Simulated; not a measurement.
# Calculated records

λ, α²F and ρ(T) of YbAl3 (Pm-3m). Symmetry: Pm-3m, No. 221, cubic system. Conventional cell: a = 4.179 Å, b = 4.179 Å, c = 4.179 Å, α = 90.00°, β = 90.00°, γ = 90.00°. Nearest to Yb lie 12 Al at 2.96 Å. Nearest to Al lie 8 Al at 2.96 Å and 4 Yb at 2.96 Å. Farther neighbours are not listed. The calculation used DFT PBEsol, scalar-relativistic, plane waves, PAW, with cutoff 420 eV, 6×6×6 k-mesh, Methfessel-Paxton occupations, smearing width 0.2 eV, 12×12×12 scattering mesh, 2×2×2 q-mesh in one of its runs. The run is PBEsol, q 2×2×2, k 6×6×6, scattering 12×12×12, the coupling constant λ is 0.138 and the log mean phonon energy ħω_log is 20.2 meV. The states at the Fermi level are 0.93 states/eV/spin/cell and the resistivity at 300 K is 10.1 μΩ cm. The Drude plasma energy is 4.25 eV. The resistivity times mean free path is 15.3 × 10⁻¹⁶ Ω m², the Hall coefficient at 300 K is -26 × 10⁻¹¹ m³/C and the change between its two finest scattering meshes is λ 1308 %, resistivity at 300 K 9 %. The time of that run is 2.3 min. It took 6 runs, 5.2 min in all on 8 threads of Arm Neoverse V2, shared host (the runs of this entry). On the last rung that gave a resistivity at the base settings (q 2×2×2, k 6×6×6, scattering 12×12×12), YbAl3 (Pm-3m) has λ = 0.14 and a phonon-limited resistivity of 10.1 μΩ cm at 300 K. The Sommerfeld coefficient follows from γ = (π²/3) k_B² N(E_F)(1 + λ) with both spins counted, 4.99 with the factor and 4.38 without (mJ/(mol K²), run with q 2×2×2, k 6×6×6, scattering 12×12×12). The program's warnings: eigensolver not converged. By the run's own test, which takes the component that moves most, the resistivity at 300 K moves by 9 % between its two finest scattering meshes, so it is not converged. In the run quoted no mode is imaginary at the wavevectors of the 2×2×2 mesh; wavevectors off that mesh are interpolated. Only scattering by harmonic phonons counts; impurities, grain boundaries and thermal expansion are left out. The 4f states of Yb are treated as bands, without U; where they hold local moments or sit near the Fermi level, these numbers describe another metal than the real one.

```
Yb Al
1.0
     4.17945    0.00000    0.00000
     0.00000    4.17945    0.00000
     0.00000    0.00000    4.17945
Yb Al
1 3
Direct
  0.00000 0.00000 0.00000
  0.00000 0.50000 0.50000
  0.50000 0.50000 0.00000
  0.50000 0.00000 0.50000
```

[Logs are printed without paths, hosts, clocks, repeated set-up lines and the standing remarks that a program may print on its own settings, such as how far it seeks lower states.]

[Hosts, paths, dates, database ids (printed as entryN), source tags and the programs' standing remarks are cut or masked in the printed files.]
